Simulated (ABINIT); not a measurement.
## NaCoO2 (P6_3/mmc): bands and cutoff in G0W0 with ABINIT

Wanted: a converged G0W0 gap of NaCoO2 (P6_3/mmc), or an estimate of the limit.

Program: ABINIT 10.8.3. Level of theory: LDA and many-body steps on it, plane waves. Results are calculated unless marked as measured.

**1. The structure**

The structure is hexagonal, space group P6_3/mmc (No. 194). Conventional cell: a = 2.877 Å, b = 2.877 Å, c = 10.390 Å, α = 90.00°, β = 90.00°, γ = 120.00°. Na has 6 O at 2.31 Å nearest. Nearest to Co lie 6 O at 1.93 Å. Nearest to O lie 3 Co at 1.93 Å and 3 Na at 2.31 Å. Farther neighbours and most contacts between anions are not listed.

The cell and positions are those that the Materials Project relaxed with its own functionals (PBE, PBE+U or r2SCAN), kept fixed.

**2. Empty states on the mesh, 3×3×1 mesh, 227 bands**

This step: ABINIT 10.8.3; DFT, LDA, plane waves, norm-conserving pseudopotentials.

The sums over transitions need many empty states on a uniform mesh; this step solves for them.

Input file run.abi:

```
acell 3*1.0 Angstrom
rprim 
  2.877190663968 0.000000000007 0.000000000000
  -1.438595331990 2.491720206524 0.000000000000
  0.000000000000 0.000000000000 10.389859300000
ntypat 3
znucl 11 27 8
natom 8
typat 1 1 2 2 3 3 3 3
xred 
  0.666666666667 0.333333333333 0.250000000000
  0.333333333333 0.666666666667 0.750000000000
  -0.000000000000 -0.000000000000 0.500000000000
  -0.000000000000 -0.000000000000 0.000000000000
  0.333333333333 0.666666666667 0.404821040000
  0.666666666667 0.333333333333 0.595178960000
  0.666666666667 0.333333333333 0.904821040000
  0.333333333333 0.666666666667 0.095178960000
pp_dirpath "pseudos"
pseudos "Na.upf, Co.upf, O.upf"
ecut 42
ngkpt 3 3 1
nshiftk 1
shiftk 0 0 0
kptopt 1
chksymbreak 0
iscf -2
irdden 1
istwfk *1
nband 227
nbdbuf 20
tolwfr 1e-09
nstep 60
prtvol 0
indata_prefix "in"
outdata_prefix "out"
tmpdata_prefix "tmp"
```

The run is started by

```
$ OMP_NUM_THREADS=1 mpirun -n 3 abinit run.abi > log
```

Numbers of over 12 decimals in the logs are rounded to 6 here.

The log of the run:

```text
.Version 10.8.3 of ABINIT. v10.8.2 released Aug 2026.

 Symmetries : space group P6_3/m m c (#194); Bravais hP (primitive hexag.)
[... echo of the input left out ...]
== DATASET  1 ==================================================================
-   mpi_nproc: 3, omp_nthreads: 1 (-1 if OMP is not activated)

--- !DatasetInfo
iteration_state: {dtset: 1, }
dimensions: {natom: 8, nkpt: 3, mband: 227, nsppol: 1, nspinor: 1, nspden: 1, mpw: 6582, }
cutoff_energies: {ecut:  42.0, pawecutdg:  -1.0, }
[...]
3.46746    3.51733    3.51758    3.51758    3.52861    3.55513    3.56860    3.56860
   3.60771    3.60773    3.62039    3.62046    3.62613    3.62617    3.65308    3.65446
   3.65488    3.65510    3.65718
 prteigrs : prtvol=0 or 1, do not print more k-points.

== END DATASET(S) ==============================================================
================================================================================

 -outvars: echo values of variables after computation  --------
            nband         227
             nkpt           3
          spgroup         194
 [... the other variables as echoed above ...]

 Calculation completed.
```

The job ended after 55 s (3 MPI ranks of Intel Xeon 6975P-C (Granite Rapids), shared host; peak memory 0.38 GiB; 2.7 min of CPU time).

Numbers from this step:

```yaml
gap: 0.8289 eV
k_of_the_valence_top: 0, 0, 0
k_of_the_conduction_bottom: 0.3333, 0, 0
least_direct_gap: 0.9219 eV
k_points_computed: 3
lowest_point_of_the_top_converged_band_above_the_valence_top: 87.2661 eV
```

On this mesh the gap is 0.829 eV.

The density comes from a self-consistent run that is not shown.

**3. Screening, 3×3×1 mesh, 59 bands, screening to 62.6 eV**

The RPA dielectric matrix is built and inverted for each q.

This step: RPA screening on LDA, plane waves, norm-conserving pseudopotentials.

run.abi: that of step 2 with these lines changed.

```diff
@@ -26,10 +26,11 @@
 chksymbreak 0
-iscf -2
-irdden 1
 istwfk *1
-nband 227
-nbdbuf 20
-tolwfr 1e-09
-nstep 60
-prtvol 0
+occopt 1
+irdwfk 1
+optdriver 3
+nband 59
+ecuteps 2.3
+inclvkb 2
+awtr 1
+symchi 1
 indata_prefix "in"
```

The run is started by

```
$ OMP_NUM_THREADS=1 mpirun -n 4 abinit run.abi > log
```

The log of the run:

```text
.Version 10.8.3 of ABINIT. v10.8.2 released Aug 2026.

 Symmetries : space group P6_3/m m c (#194); Bravais hP (primitive hexag.)
[... echo of the input left out ...]
== DATASET  1 ==================================================================
-   mpi_nproc: 4, omp_nthreads: 1 (-1 if OMP is not activated)

--- !DatasetInfo
iteration_state: {dtset: 1, }
dimensions: {natom: 8, nkpt: 3, mband: 59, nsppol: 1, nspinor: 1, nspden: 1, mpw: 6582, }
cutoff_energies: {ecut:  42.0, pawecutdg:  -1.0, }
electrons: {nelect:   7.60000000E+01, charge:   0.00000000E+00, occopt:   1.00000000E+00, tsmear:   1.00000000E-02, }

 SCREENING: Calculation of the susceptibility and dielectric matrices

 Based on a program developped by R.W. Godby, V. Olevano, G. Onida, and L. Reining.
 Incorporated in ABINIT by V. Olevano, G.-M. Rignanese, and M. Torrent.
.Using double precision arithmetic ; gwpc =  8

[... cell and pseudopotentials left out ...]
--------------------------------------------------------------------------------

 ==== K-mesh for the wavefunctions ====
 Number of points in the irreducible wedge :     3
[... list of points left out ...]
 Together with 24 symmetry operations and time-reversal symmetry
 yields     9 points in the full Brillouin Zone.

 ==== Q-mesh for the screening function ====
 Number of points in the irreducible wedge :     3
[... list of points left out ...]
 Together with 24 symmetry operations and time-reversal symmetry
 yields     9 points in the full Brillouin Zone.

 setmesh: FFT mesh size selected  =    18x   18x   72
          total number of points  =        23328

 vcoul_init : cutoff-mode = AUXILIARY_FUNCTION
 q-points for optical limit:   1
     1)      0.000010    0.000020    0.000030

- screening: taking advantage of time-reversal symmetry
- Maximum band index for partially occupied states nbvw = 38
- Remaining bands to be divided among processors   nbcw = 21
- Number of bands treated by each node ~5

 Number of electrons calculated from density =   76.0000; Expected =   76.0000
 average of density, n =  0.151196
 r_s =    1.1645
 omega_plasma =   37.5081 [eV]

 calculating chi0 at frequencies [eV] :
  1    0.000000E+00    0.000000E+00
  2    0.000000E+00    3.750812E+01

--------------------------------------------------------------------------------
  q-point number  1        q = ( 0.000000, 0.000000, 0.000000) [r.l.u.]
--------------------------------------------------------------------------------
[... chi0 elements left out ...]
 For q-point:  0.000010 0.000020 0.000030
  dielectric constant =   9.2296
  dielectric constant without local fields =   9.6023

  Average fulfillment of the sum rule on Im[epsilon] for q-point    1 :     21.51  [%]
[... wings left out ...]
  q-point number  2        q = ( 0.333333, 0.000000, 0.000000) [r.l.u.]
--------------------------------------------------------------------------------
[... chi0 elements left out ...]
  Average fulfillment of the sum rule on Im[epsilon] for q-point    2 :     18.19  [%]

 [... 1 further q-points ...]
```

Wall time 9 s (4 MPI ranks); peak memory 0.75 GiB; 35 s of CPU time.

Numbers from this step:

```
ε∞ with local fields, on this mesh, along the program's q direction : 9.230
the same without local fields                                       : 9.602
plasma frequency                                                    : 37.51 eV
plane waves in the screening matrix                                 : 79
```

Local fields lower ε∞ by 4 %. On a Γ-centred mesh this coarse the value itself is usually too large, while a short band sum pulls it down.

**4. 59 bands, 62.6 eV**

The self-energy is evaluated for the states that the input lists, and the levels follow from it, in one-shot runs by the linearised quasiparticle equation.

This step: G0W0 on LDA, plane waves, norm-conserving pseudopotentials.

run.abi: that of step 3 with these lines changed.

```diff
@@ -29,8 +29,17 @@
 irdwfk 1
-optdriver 3
+optdriver 4
 nband 59
+gwcalctyp 0
+ecutsigx 42
+symsigma 1
+nkptgw 2
+kptgw 
+  0.0000000000 0.0000000000 0.0000000000
+  0.3333333333 0.0000000000 0.0000000000
+bdgw 
+  37 40
+  37 40
 ecuteps 2.3
-inclvkb 2
-awtr 1
-symchi 1
+irdscr 1
+ppmodel 1
 indata_prefix "in"
```

The log of the run:

```text
.Version 10.8.3 of ABINIT. v10.8.2 released Aug 2026.

 Symmetries : space group P6_3/m m c (#194); Bravais hP (primitive hexag.)
[... echo of the input left out ...]
== DATASET  1 ==================================================================
-   mpi_nproc: 4, omp_nthreads: 1 (-1 if OMP is not activated)

--- !DatasetInfo
iteration_state: {dtset: 1, }
dimensions: {natom: 8, nkpt: 3, mband: 59, nsppol: 1, nspinor: 1, nspden: 1, mpw: 6582, }
cutoff_energies: {ecut:  42.0, pawecutdg:  -1.0, }
electrons: {nelect:   7.60000000E+01, charge:   0.00000000E+00, occopt:   1.00000000E+00, tsmear:   1.00000000E-02, }

 SIGMA: Calculation of the GW corrections

 Based on a program developped by R.W. Godby, V. Olevano, G. Onida, and L. Reining.
 Incorporated in ABINIT by V. Olevano, G.-M. Rignanese, and M. Torrent.
.Using double precision arithmetic ; gwpc =  8

[... cell and pseudopotentials left out ...]
--------------------------------------------------------------------------------

 ==== K-mesh for the wavefunctions ====
 Number of points in the irreducible wedge :     3
[... list of points left out ...]
 Together with 24 symmetry operations and time-reversal symmetry
 yields     9 points in the full Brillouin Zone.

 ==== Q-mesh for screening function ====
 Number of points in the irreducible wedge :     3
[... list of points left out ...]
 Together with 24 symmetry operations and time-reversal symmetry
 yields     9 points in the full Brillouin Zone.

 vcoul_init : cutoff-mode = AUXILIARY_FUNCTION
 q-points for optical limit:   1
     1)      0.000010    0.000020    0.000030
 setmesh: FFT mesh size selected  =    27x   27x  120
          total number of points  =        87480

 Number of electrons calculated from density =   76.0000; Expected =   76.0000
 average of density, n =  0.151196
 r_s =    1.1645
 omega_plasma =   37.5081 [eV]

 === KS Band Gaps ===
  >>>> For spin  1
   Minimum direct gap =   0.9219 [eV], located at k-point      :   0.3333  0.0000  0.0000
   Fundamental gap    =   0.8287 [eV], Top of valence bands at :   0.0000  0.0000  0.0000
                                       Bottom of conduction at :   0.3333  0.0000  0.0000
 SIGMA fundamental parameters:
 PLASMON POLE MODEL  1
 number of plane-waves for SigmaX                 6483
 number of plane-waves for SigmaC and W             79
 number of plane-waves for wavefunctions          6483
 number of bands                                    59
 number of independent spin polarizations            1
 number of spinorial components                      1
 number of k-points in IBZ                           3
 number of q-points in IBZ                           3
 number of symmetry operations                      24
 number of k-points in BZ                            9
 number of q-points in BZ                            9
 number of frequencies for dSigma/dE                 9
 frequency step for dSigma/dE [eV]                0.25
 number of omega for Sigma on real axis              0
 max omega for Sigma on real axis  [eV]           0.00
 zcut for avoiding poles [eV]                     0.10

 EPSILON^-1 parameters (SCR file):
 dimension of the eps^-1 matrix on file             79
 dimension of the eps^-1 matrix used                79
 number of plane-waves for wavefunctions          6483
 number of bands                                    59
 number of q-points in IBZ                           3
 number of frequencies                               2
 number of real frequencies                          1
 number of imag frequencies                          1

 matrix elements of self-energy operator (all in [eV])

 Perturbative Calculation

--- !SelfEnergy_ee
iteration_state: {dtset: 1, }
kpoint     : [   0.000,    0.000,    0.000, ]
spin       : 1
KS_gap     :    1.808
QP_gap     :    3.253
Delta_QP_KS:    1.446
data: !SigmaeeData |
     Band     E0 <VxcDFT>   SigX SigC(E0)      Z dSigC/dE  Sig(E)    E-E0       E
       37   6.241 -27.669 -34.977   7.548   0.692  -0.445 -27.503   0.166   6.407
       38   6.456 -27.669 -34.797   7.371   0.697  -0.435 -27.500   0.169   6.625
       39   8.264 -27.210 -21.716  -3.194   0.702  -0.424 -25.595   1.615   9.879
       40   8.264 -27.210 -21.716  -3.194   0.702  -0.424 -25.595   1.615   9.879

--- !SelfEnergy_ee
iteration_state: {dtset: 1, }
kpoint     : [   0.333,    0.000,    0.000, ]
spin       : 1
KS_gap     :    0.922
QP_gap     :    2.321
Delta_QP_KS:    1.399
data: !SigmaeeData |
     Band     E0 <VxcDFT>   SigX SigC(E0)      Z dSigC/dE  Sig(E)    E-E0       E
       37   6.262 -28.726 -36.242   7.833   0.685  -0.459 -28.509   0.217   6.479
       38   6.363 -28.756 -36.284   7.840   0.687  -0.455 -28.541   0.215   6.577
       39   7.285 -26.933 -20.826  -3.831   0.709  -0.410 -25.319   1.614   8.899
       40   7.677 -27.640 -21.766  -3.581   0.703  -0.422 -26.028   1.613   9.289

== END DATASET(S) ==============================================================
================================================================================

 -outvars: echo values of variables after computation  --------
           etotal      0.0000000000E+00
            nband          59
             nkpt           3
          spgroup         194
 [... the other variables as echoed above ...]

 Calculation completed.
```

It took 4.2 s on 4 MPI ranks; peak memory 0.54 GiB.

Numbers from this step:

```yaml
g0w0_gap_on_the_points_computed: 2.274 eV
starting_gap_on_the_mesh: 0.8289 eV
k_of_the_valence_top: 0, 0, 0
k_of_the_conduction_bottom: 0.3333, 0, 0
z_at_the_valence_top: 0.697
z_at_the_conduction_bottom: 0.709
least_direct_g0w0_gap_on_the_computed_points: 2.322 eV
```

The gap on the mesh goes from 0.83 eV to 2.27 eV, a correction of +1.45 eV.

**5. Screening, 3×3×1 mesh, 106 bands, screening to 114.3 eV**

This step: RPA screening on LDA, plane waves, norm-conserving pseudopotentials.

run.abi: that of step 4 with these lines changed.

```diff
@@ -29,17 +29,8 @@
 irdwfk 1
-optdriver 4
-nband 59
-gwcalctyp 0
-ecutsigx 42
-symsigma 1
-nkptgw 2
-kptgw 
-  0.0000000000 0.0000000000 0.0000000000
-  0.3333333333 0.0000000000 0.0000000000
-bdgw 
-  37 40
-  37 40
-ecuteps 2.3
-irdscr 1
-ppmodel 1
+optdriver 3
+nband 106
+ecuteps 4.2
+inclvkb 2
+awtr 1
+symchi 1
 indata_prefix "in"
```

The log of the run:

```text
.Version 10.8.3 of ABINIT. v10.8.2 released Aug 2026.

 Symmetries : space group P6_3/m m c (#194); Bravais hP (primitive hexag.)
[... echo of the input left out ...]
== DATASET  1 ==================================================================
-   mpi_nproc: 4, omp_nthreads: 1 (-1 if OMP is not activated)

--- !DatasetInfo
iteration_state: {dtset: 1, }
dimensions: {natom: 8, nkpt: 3, mband: 106, nsppol: 1, nspinor: 1, nspden: 1, mpw: 6582, }
cutoff_energies: {ecut:  42.0, pawecutdg:  -1.0, }
electrons: {nelect:   7.60000000E+01, charge:   0.00000000E+00, occopt:   1.00000000E+00, tsmear:   1.00000000E-02, }

 SCREENING: Calculation of the susceptibility and dielectric matrices

 Based on a program developped by R.W. Godby, V. Olevano, G. Onida, and L. Reining.
 Incorporated in ABINIT by V. Olevano, G.-M. Rignanese, and M. Torrent.
.Using double precision arithmetic ; gwpc =  8

[... cell and pseudopotentials left out ...]
--------------------------------------------------------------------------------

 ==== K-mesh for the wavefunctions ====
 Number of points in the irreducible wedge :     3
[... list of points left out ...]
 Together with 24 symmetry operations and time-reversal symmetry
 yields     9 points in the full Brillouin Zone.

 ==== Q-mesh for the screening function ====
 Number of points in the irreducible wedge :     3
[... list of points left out ...]
 Together with 24 symmetry operations and time-reversal symmetry
 yields     9 points in the full Brillouin Zone.

 setmesh: FFT mesh size selected  =    24x   24x   80
          total number of points  =        46080

 vcoul_init : cutoff-mode = AUXILIARY_FUNCTION
 q-points for optical limit:   1
     1)      0.000010    0.000020    0.000030

- screening: taking advantage of time-reversal symmetry
- Maximum band index for partially occupied states nbvw = 38
- Remaining bands to be divided among processors   nbcw = 68
- Number of bands treated by each node ~17

 Number of electrons calculated from density =   76.0000; Expected =   76.0000
 average of density, n =  0.151196
 r_s =    1.1645
 omega_plasma =   37.5081 [eV]

 calculating chi0 at frequencies [eV] :
  1    0.000000E+00    0.000000E+00
  2    0.000000E+00    3.750812E+01

--------------------------------------------------------------------------------
  q-point number  1        q = ( 0.000000, 0.000000, 0.000000) [r.l.u.]
--------------------------------------------------------------------------------
[... chi0 elements left out ...]
 For q-point:  0.000010 0.000020 0.000030
  dielectric constant =   9.2862
  dielectric constant without local fields =   9.8605

  Average fulfillment of the sum rule on Im[epsilon] for q-point    1 :     40.61  [%]
[... wings left out ...]
  q-point number  2        q = ( 0.333333, 0.000000, 0.000000) [r.l.u.]
--------------------------------------------------------------------------------
[... chi0 elements left out ...]
  Average fulfillment of the sum rule on Im[epsilon] for q-point    2 :     37.32  [%]

 [... 1 further q-points ...]
```

Run time: 23 s. Hardware: 4 MPI ranks; peak memory 1.1 GiB.

Numbers from this step:

```
ε∞ with local fields, on this mesh, along the program's q direction : 9.286
the same without local fields                                       : 9.861
plasma frequency                                                    : 37.51 eV
plane waves in the screening matrix                                 : 229
```

(Continued in part 2 of 2.)

[Paths, hosts, dates, memory and timing lines, banners, echoed tables and standing remarks are left out of the program output.]

[Logs are printed without paths, hosts, clocks, repeated set-up lines and the standing remarks that a program may print on its own settings, such as how far it seeks lower states.]

[Runs of the session that timed out or met a known fault of the program may be left out.]

[Hosts, paths, dates, database ids (printed as entryN), source tags and the programs' standing remarks are cut or masked in the printed files.]

[G0W0 gaps are taken among the corrected bands and points alone; a level outside them can change the order at an edge.]

[Where the unnamed code stands beside ABINIT at settings called matched, ABINIT's density can come from a denser mesh and the files from another edition; pairs whose starting gaps differed by over 0.03 eV were left out, so agreement reads better than it is.]
